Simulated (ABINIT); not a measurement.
# AlAs (F-43m): one start, several treatments of the self-energy, part 2 of 3

How much does the gap of AlAs (F-43m) depend on the approximation to the self-energy?

ABINIT 10.8.3.22 (patched build); LDA and many-body steps on it, plane waves. Known limits of the many-body steps: not at the basis limit; exchange with frozen shells missing; no spin-orbit coupling; coarse k mesh.

So far. Step 5 (G0W0, Hybertsen-Louie plasmon pole): Against G0W0 in ABINIT (4×4×4 mesh, 43 bands, screening to 122.5 eV, Godby-Needs plasmon pole), the gap moves by −0.047 eV. Step 6 (G0W0, von der Linden-Horsch plasmon pole): Against G0W0 in ABINIT (4×4×4 mesh, 43 bands, screening to 122.5 eV, Godby-Needs plasmon pole), the gap moves by −0.041 eV.

**7. G0W0, Engel-Farid plasmon pole**

Level of this step: G0W0 on LDA, plane waves, norm-conserving pseudopotentials (ABINIT).

Input file run.abi:

```
acell 3*1.0 Angstrom
rprim 
  0.000000000000 2.830400000000 2.830400000000
  2.830400000000 0.000000000000 2.830400000000
  2.830400000000 2.830400000000 -0.000000000000
ntypat 2
znucl 13 33
natom 2
typat 1 2
xred 
  0.000000000000 0.000000000000 0.000000000000
  0.250000000000 0.250000000000 0.250000000000
pp_dirpath "pseudos"
pseudos "Al.upf, As.upf"
ecut 34
ngkpt 4 4 4
nshiftk 1
shiftk 0 0 0
kptopt 1
chksymbreak 0
istwfk *1
occopt 1
irdwfk 1
optdriver 4
nband 43
gwcalctyp 0
ecutsigx 34
symsigma 1
nkptgw 2
kptgw 
  0.0000000000 0.0000000000 0.0000000000
  0.5000000000 0.5000000000 0.0000000000
bdgw 
  7 13
  8 11
ecuteps 4.5
irdscr 1
ppmodel 4
indata_prefix "in"
outdata_prefix "out"
tmpdata_prefix "tmp"
```

Run with:

```console
$ abinit run.abi > log
```

The log of the run:

```text
.Version 10.8.3.22 of ABINIT. v10.8.2 released Aug 2026.

 Symmetries : space group F-4 3 m (#216); Bravais cF (face-center cubic)
[... echo of the input left out ...]
== DATASET  1 ==================================================================
-   mpi_nproc: 1, omp_nthreads: -1 (-1 if OMP is not activated)

--- !DatasetInfo
iteration_state: {dtset: 1, }
dimensions: {natom: 2, nkpt: 8, mband: 43, nsppol: 1, nspinor: 1, nspden: 1, mpw: 2914, }
cutoff_energies: {ecut:  34.0, pawecutdg:  -1.0, }
[...]
Band     E0 <VxcDFT>   SigX SigC(E0)      Z dSigC/dE  Sig(E)    E-E0       E
[...]
10   5.060  -8.534  -4.576  -3.638   0.808  -0.238  -8.276   0.258   5.318
       11   5.922  -9.156  -5.076  -3.617   0.805  -0.242  -8.783   0.373   6.295

== END DATASET(S) ==============================================================
================================================================================

 -outvars: echo values of variables after computation  --------
           etotal      0.0000000000E+00
            nband          43
             nkpt           8
          spgroup         216
 [... the other variables as echoed above ...]

 Calculation completed.
```

The job ended after 7.6 s (1 MPI rank of Arm Neoverse N1, shared host; peak memory 0.19 GiB).

Numbers from this step:

```yaml
g0w0_gap_on_the_points_computed: 2.226 eV
starting_gap_on_the_mesh: 1.351 eV
k_of_the_valence_top: 0, 0, 0
k_of_the_conduction_bottom: 0.5, 0.5, 0
least_direct_g0w0_gap_on_the_computed_points: 2.847 eV
```

Against G0W0 in ABINIT (4×4×4 mesh, 43 bands, screening to 122.5 eV, Godby-Needs plasmon pole), the gap moves by +0.009 eV.

**8. One-shot SEX**

This step: one-shot SEX on LDA, plane waves, norm-conserving pseudopotentials.

run.abi, as its differences from that of step 7:

```diff
@@ -25,3 +25,3 @@
 nband 43
-gwcalctyp 0
+gwcalctyp 6
 ecutsigx 34
@@ -37,3 +37,2 @@
 irdscr 1
-ppmodel 4
 indata_prefix "in"
```

Run with:

```console
$ abinit run.abi > log
```

The log of the run:

```text
.Version 10.8.3.22 of ABINIT. v10.8.2 released Aug 2026.

 Symmetries : space group F-4 3 m (#216); Bravais cF (face-center cubic)
[... echo of the input left out ...]
== DATASET  1 ==================================================================
-   mpi_nproc: 1, omp_nthreads: -1 (-1 if OMP is not activated)

--- !DatasetInfo
iteration_state: {dtset: 1, }
dimensions: {natom: 2, nkpt: 8, mband: 43, nsppol: 1, nspinor: 1, nspden: 1, mpw: 2914, }
cutoff_energies: {ecut:  34.0, pawecutdg:  -1.0, }
[...]
Band     E0 <VxcDFT>   SigX SigC(E0)      Z dSigC/dE  Sig(E)    E-E0       E
[...]
10   5.060  -8.534  -4.576   2.428   1.000   0.000  -2.148   6.385  11.445
       11   5.922  -9.156  -5.076   2.767   1.000   0.000  -2.309   6.847  12.769

== END DATASET(S) ==============================================================
================================================================================

 -outvars: echo values of variables after computation  --------
           etotal      0.0000000000E+00
            nband          43
             nkpt           8
          spgroup         216
 [... the other variables as echoed above ...]

 Calculation completed.
```

The job ended after 4.9 s (1 MPI rank; peak memory 0.18 GiB).

Numbers from this step:

```yaml
quasiparticle_gap_on_the_points_computed: 0.8140 eV
starting_gap_on_the_mesh: 1.351 eV
k_of_the_valence_top: 0, 0, 0
k_of_the_conduction_bottom: 0.5, 0.5, 0
least_direct_quasiparticle_gap_on_the_computed_points: 2.578 eV
```

Against G0W0 in ABINIT (4×4×4 mesh, 43 bands, screening to 122.5 eV, Godby-Needs plasmon pole), the gap moves by −1.403 eV.

**9. One-shot COHSEX**

This step: one-shot COHSEX on LDA, plane waves, norm-conserving pseudopotentials.

run.abi, as its differences from that of step 8:

```diff
@@ -25,3 +25,3 @@
 nband 43
-gwcalctyp 6
+gwcalctyp 7
 ecutsigx 34
```

Run with:

```console
$ abinit run.abi > log
```

The log of the run:

```text
.Version 10.8.3.22 of ABINIT. v10.8.2 released Aug 2026.

 Symmetries : space group F-4 3 m (#216); Bravais cF (face-center cubic)
[... echo of the input left out ...]
== DATASET  1 ==================================================================
-   mpi_nproc: 1, omp_nthreads: -1 (-1 if OMP is not activated)

--- !DatasetInfo
iteration_state: {dtset: 1, }
dimensions: {natom: 2, nkpt: 8, mband: 43, nsppol: 1, nspinor: 1, nspden: 1, mpw: 2914, }
cutoff_energies: {ecut:  34.0, pawecutdg:  -1.0, }
[...]
Band     E0 <VxcDFT>   SigX SigC(E0)      Z dSigC/dE  Sig(E)    E-E0       E
[...]
10   5.060  -8.534  -4.576  -4.994   1.000   0.000  -9.569  -1.036   4.024
       11   5.922  -9.156  -5.076  -5.090   1.000   0.000 -10.166  -1.010   4.912

== END DATASET(S) ==============================================================
================================================================================

 -outvars: echo values of variables after computation  --------
           etotal      0.0000000000E+00
            nband          43
             nkpt           8
          spgroup         216
 [... the other variables as echoed above ...]

 Calculation completed.
```

Elapsed: 5 s, on 1 MPI rank; peak memory 0.18 GiB.

This step gave:

```yaml
quasiparticle_gap_on_the_points_computed: 2.799 eV
starting_gap_on_the_mesh: 1.351 eV
k_of_the_valence_top: 0, 0, 0
k_of_the_conduction_bottom: 0.5, 0.5, 0
least_direct_quasiparticle_gap_on_the_computed_points: 3.269 eV
```

Against G0W0 in ABINIT (4×4×4 mesh, 43 bands, screening to 122.5 eV, Godby-Needs plasmon pole), the gap moves by +0.582 eV.

**10. One-shot Hartree-Fock**

This step: one-shot Hartree-Fock on LDA, plane waves, norm-conserving pseudopotentials.

run.abi, as its differences from that of step 9:

```diff
@@ -24,4 +24,4 @@
 optdriver 4
-nband 43
-gwcalctyp 7
+nband 13
+gwcalctyp 5
 ecutsigx 34
@@ -35,4 +35,4 @@
   8 11
-ecuteps 4.5
-irdscr 1
+ixc_sigma 40
+fftgw 31
 indata_prefix "in"
```

Run with:

```console
$ abinit run.abi > log
```

The log of the run:

```text
.Version 10.8.3.22 of ABINIT. v10.8.2 released Aug 2026.

 Symmetries : space group F-4 3 m (#216); Bravais cF (face-center cubic)
[... echo of the input left out ...]
== DATASET  1 ==================================================================
-   mpi_nproc: 1, omp_nthreads: -1 (-1 if OMP is not activated)

--- !DatasetInfo
iteration_state: {dtset: 1, }
dimensions: {natom: 2, nkpt: 8, mband: 13, nsppol: 1, nspinor: 1, nspden: 1, mpw: 2914, }
cutoff_energies: {ecut:  34.0, pawecutdg:  -1.0, }
[...]
Band     E0 <VxcDFT>   SigX SigC(E0)      Z dSigC/dE  Sig(E)    E-E0       E
[...]
10   5.060  -8.534  -4.576   0.000   1.000   0.000  -4.576   3.958   9.017
       11   5.922  -9.156  -5.076   0.000   1.000   0.000  -5.076   4.080  10.002

== END DATASET(S) ==============================================================
================================================================================

 -outvars: echo values of variables after computation  --------
           etotal      0.0000000000E+00
            nband          13
             nkpt           8
          spgroup         216
 [... the other variables as echoed above ...]

 Calculation completed.
```

Run time: 4.5 s. Hardware: 1 MPI rank; peak memory 0.17 GiB.

Numbers from this step:

```yaml
quasiparticle_gap_on_the_points_computed: 7.855 eV
starting_gap_on_the_mesh: 1.351 eV
k_of_the_valence_top: 0, 0, 0
k_of_the_conduction_bottom: 0.5, 0.5, 0
least_direct_quasiparticle_gap_on_the_computed_points: 8.568 eV
```

Against G0W0 in ABINIT (4×4×4 mesh, 43 bands, screening to 122.5 eV, Godby-Needs plasmon pole), the gap moves by +5.638 eV.

**11. Screening, 4×4×4 mesh, 43 bands, screening to 122.5 eV**

This step: RPA screening on LDA, plane waves, norm-conserving pseudopotentials.

run.abi, as its differences from that of step 10:

```diff
@@ -23,16 +23,14 @@
 irdwfk 1
-optdriver 4
-nband 13
-gwcalctyp 5
-ecutsigx 34
-symsigma 1
-nkptgw 2
-kptgw 
-  0.0000000000 0.0000000000 0.0000000000
-  0.5000000000 0.5000000000 0.0000000000
-bdgw 
-  7 13
-  8 11
-ixc_sigma 40
-fftgw 31
+optdriver 3
+nband 43
+ecuteps 4.5
+inclvkb 2
+awtr 1
+symchi 1
+gwcalctyp 2
+nfreqre 16
+freqremax 40 eV
+nfreqim 8
+spmeth 1
+nomegasf 120
 indata_prefix "in"
```

Run with:

```console
$ abinit run.abi > log
```

The log of the run:

```text
.Version 10.8.3.22 of ABINIT. v10.8.2 released Aug 2026.

 Symmetries : space group F-4 3 m (#216); Bravais cF (face-center cubic)
[... echo of the input left out ...]
== DATASET  1 ==================================================================
-   mpi_nproc: 1, omp_nthreads: -1 (-1 if OMP is not activated)

--- !DatasetInfo
iteration_state: {dtset: 1, }
dimensions: {natom: 2, nkpt: 8, mband: 43, nsppol: 1, nspinor: 1, nspden: 1, mpw: 2914, }
cutoff_energies: {ecut:  34.0, pawecutdg:  -1.0, }
electrons: {nelect:   1.80000000E+01, charge:   0.00000000E+00, occopt:   1.00000000E+00, tsmear:   1.00000000E-02, }

 SCREENING: Calculation of the susceptibility and dielectric matrices

 Based on a program developped by R.W. Godby, V. Olevano, G. Onida, and L. Reining.
 Incorporated in ABINIT by V. Olevano, G.-M. Rignanese, and M. Torrent.
.Using double precision arithmetic ; gwpc =  8

[... cell and pseudopotentials left out ...]
--------------------------------------------------------------------------------

 ==== K-mesh for the wavefunctions ====
 Number of points in the irreducible wedge :     8
[... list of points left out ...]
 Together with 24 symmetry operations and time-reversal symmetry
 yields    64 points in the full Brillouin Zone.

 ==== Q-mesh for the screening function ====
 Number of points in the irreducible wedge :     8
[... list of points left out ...]
 Together with 24 symmetry operations and time-reversal symmetry
 yields    64 points in the full Brillouin Zone.

 setmesh: FFT mesh size selected  =    27x   27x   27
          total number of points  =        19683

 vcoul_init : cutoff-mode = AUXILIARY_FUNCTION
 q-points for optical limit:   1
     1)      0.000010    0.000020    0.000030

- screening: taking advantage of time-reversal symmetry
- Maximum band index for partially occupied states nbvw = 9
- Remaining bands to be divided among processors   nbcw = 34
- Number of bands treated by each node ~34

 Number of electrons calculated from density =   18.0000; Expected =   18.0000
 average of density, n =  0.058817
 r_s =    1.5952
 omega_plasma =   23.3941 [eV]

 calculating chi0 at frequencies [eV] :
  1    0.000000E+00    0.000000E+00
  2    2.666667E+00    0.000000E+00
  3    5.333333E+00    0.000000E+00
[...]
23    0.000000E+00    5.958077E+01
 24    0.000000E+00    8.389037E+01

--------------------------------------------------------------------------------
  q-point number  1        q = ( 0.000000, 0.000000, 0.000000) [r.l.u.]
--------------------------------------------------------------------------------
[... chi0 elements left out ...]
  [... further frequencies ...]

 No. of calculated frequencies >  15, stop printing
 For q-point:  0.000010 0.000020 0.000030
  dielectric constant =  15.8263
  dielectric constant without local fields =  17.7636

  Average fulfillment of the sum rule on Im[epsilon] for q-point    1 :     40.33  [%]
[... wings left out ...]
  q-point number  2        q = ( 0.250000, 0.000000, 0.000000) [r.l.u.]
--------------------------------------------------------------------------------
[... chi0 elements left out ...]
  [... further frequencies ...]

 No. of calculated frequencies >  15, stop printing
  Average fulfillment of the sum rule on Im[epsilon] for q-point    2 :     50.44  [%]

 [... 6 further q-points ...]
```

Wall time 48 s (1 MPI rank); peak memory 0.23 GiB.

Numbers from this step:

- ε∞ with local fields, on this mesh, along the program's q direction: 15.83
- the same without local fields: 17.76
- plasma frequency: 23.39 eV
- plane waves in the screening matrix: 137

**12. G0W0, contour deformation**

This step: G0W0 on LDA, plane waves, norm-conserving pseudopotentials.

run.abi, as its differences from that of step 11:

```diff
@@ -23,14 +23,16 @@
 irdwfk 1
-optdriver 3
+optdriver 4
 nband 43
+gwcalctyp 2
+ecutsigx 34
+symsigma 1
+nkptgw 2
+kptgw 
+  0.0000000000 0.0000000000 0.0000000000
+  0.5000000000 0.5000000000 0.0000000000
+bdgw 
+  7 13
+  8 11
 ecuteps 4.5
-inclvkb 2
-awtr 1
-symchi 1
-gwcalctyp 2
-nfreqre 16
-freqremax 40 eV
-nfreqim 8
-spmeth 1
-nomegasf 120
+irdscr 1
 indata_prefix "in"
```

Run with:

```console
$ abinit run.abi > log
```

The log of the run:

```text
.Version 10.8.3.22 of ABINIT. v10.8.2 released Aug 2026.

 Symmetries : space group F-4 3 m (#216); Bravais cF (face-center cubic)
[... echo of the input left out ...]
== DATASET  1 ==================================================================
-   mpi_nproc: 1, omp_nthreads: -1 (-1 if OMP is not activated)

--- !DatasetInfo
iteration_state: {dtset: 1, }
dimensions: {natom: 2, nkpt: 8, mband: 43, nsppol: 1, nspinor: 1, nspden: 1, mpw: 2914, }
cutoff_energies: {ecut:  34.0, pawecutdg:  -1.0, }
[...]
Band     E0 <VxcDFT>   SigX SigC(E0)      Z dSigC/dE  Sig(E)    E-E0       E
[...]
11   5.922  -9.156  -5.076  -3.457   0.786  -0.272  -8.666   0.490   6.412
       11   0.000   0.000   0.000  -0.000   0.000   0.000  -0.000  -0.000  -0.000

== END DATASET(S) ==============================================================
================================================================================

 -outvars: echo values of variables after computation  --------
           etotal      0.0000000000E+00
            nband          43
             nkpt           8
          spgroup         216
 [... the other variables as echoed above ...]

 Calculation completed.
```

It took 9.9 s on 1 MPI rank; peak memory 0.24 GiB.

This step gave:

* G0W0 gap on the points computed: 2.24 eV
* starting gap on the mesh: 1.351 eV
* k of the valence top: 0, 0, 0
* k of the conduction bottom: 0.5, 0.5, 0
* least direct G0W0 gap on the computed points: 2.876 eV

Against G0W0 in ABINIT (4×4×4 mesh, 43 bands, screening to 122.5 eV, Godby-Needs plasmon pole), the gap moves by +0.023 eV.

[end of part 2 of 3]

[Paths, hosts, dates, memory and timing lines, banners, echoed tables and standing remarks are left out of the program output.]

[Logs are printed without paths, hosts, clocks, repeated set-up lines and the standing remarks that a program may print on its own settings, such as how far it seeks lower states.]

[Runs of the session that timed out or met a known fault of the program may be left out.]

[Hosts, paths, dates, database ids (printed as entryN), source tags and the programs' standing remarks are cut or masked in the printed files.]

[G0W0 gaps are taken among the corrected bands and points alone; a level outside them can change the order at an edge.]

[Where the unnamed code stands beside ABINIT at settings called matched, ABINIT's density can come from a denser mesh and the files from another edition; pairs whose starting gaps differed by over 0.03 eV were left out, so agreement reads better than it is.]
